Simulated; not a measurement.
# Direct or indirect: AuI sheet (P4/nmm)

```
Au I
1.0
     4.21769    0.00000    0.00000
     0.00000    4.21769    0.00000
     0.00000    0.00000   19.11000
Au I
2 2
Cartesian
  2.1088 0.0000 9.5550
  0.0000 2.1088 9.5550
  0.0000 0.0000 7.4998
  2.1088 2.1088 11.6102
```

Method: PBE, independent particles, without spin-orbit coupling, line width 0.05 eV (Gaussian). The band structure gives a fundamental gap of 1.01 eV. The spectrum of vertical transitions near the edge:

| E (eV) | absorbance (%), E ∥ xy |
| --- | --- |
| 0.54 | 0.00 |
| 0.66 | 0.00 |
| 0.78 | 0.00 |
| 0.90 | 0.00 |
| 1.02 | 1.00 |
| 1.14 | 1.56 |
| 1.26 | 1.50 |
| 1.38 | 1.50 |
| 1.50 | 1.57 |
| 1.62 | 1.70 |
| 1.74 | 1.98 |
| 1.86 | 2.70 |
| 1.98 | 2.47 |
| 2.10 | 1.47 |
| 2.22 | 0.90 |

Task: Is the gap direct or indirect, and about where do vertical transitions set in?

Result: Direct: the band path has its least direct gap at the fundamental one, 1.01 eV, and the curves rise from there. Lines are broadened by 0.05 eV, which spreads the edge.

Note: cells built here by substitution need not match a known phase.

Run times and hardware (PBE, AuI, 4 atoms, k-mesh 6×6×1, cutoff 420 eV), all on 4 threads of Intel Xeon Platinum 8488C (Sapphire Rapids), shared host:

| run | dense mesh | wall time |
| --- | --- | --- |
| cell relaxation | – | 29 s |
| SCF and bands | – | 6.2 s |
| SCF and optical response | 12×12×1 | 40 s |

[Logs are printed without paths, hosts, clocks, repeated set-up lines and the standing remarks that a program may print on its own settings, such as how far it seeks lower states.]
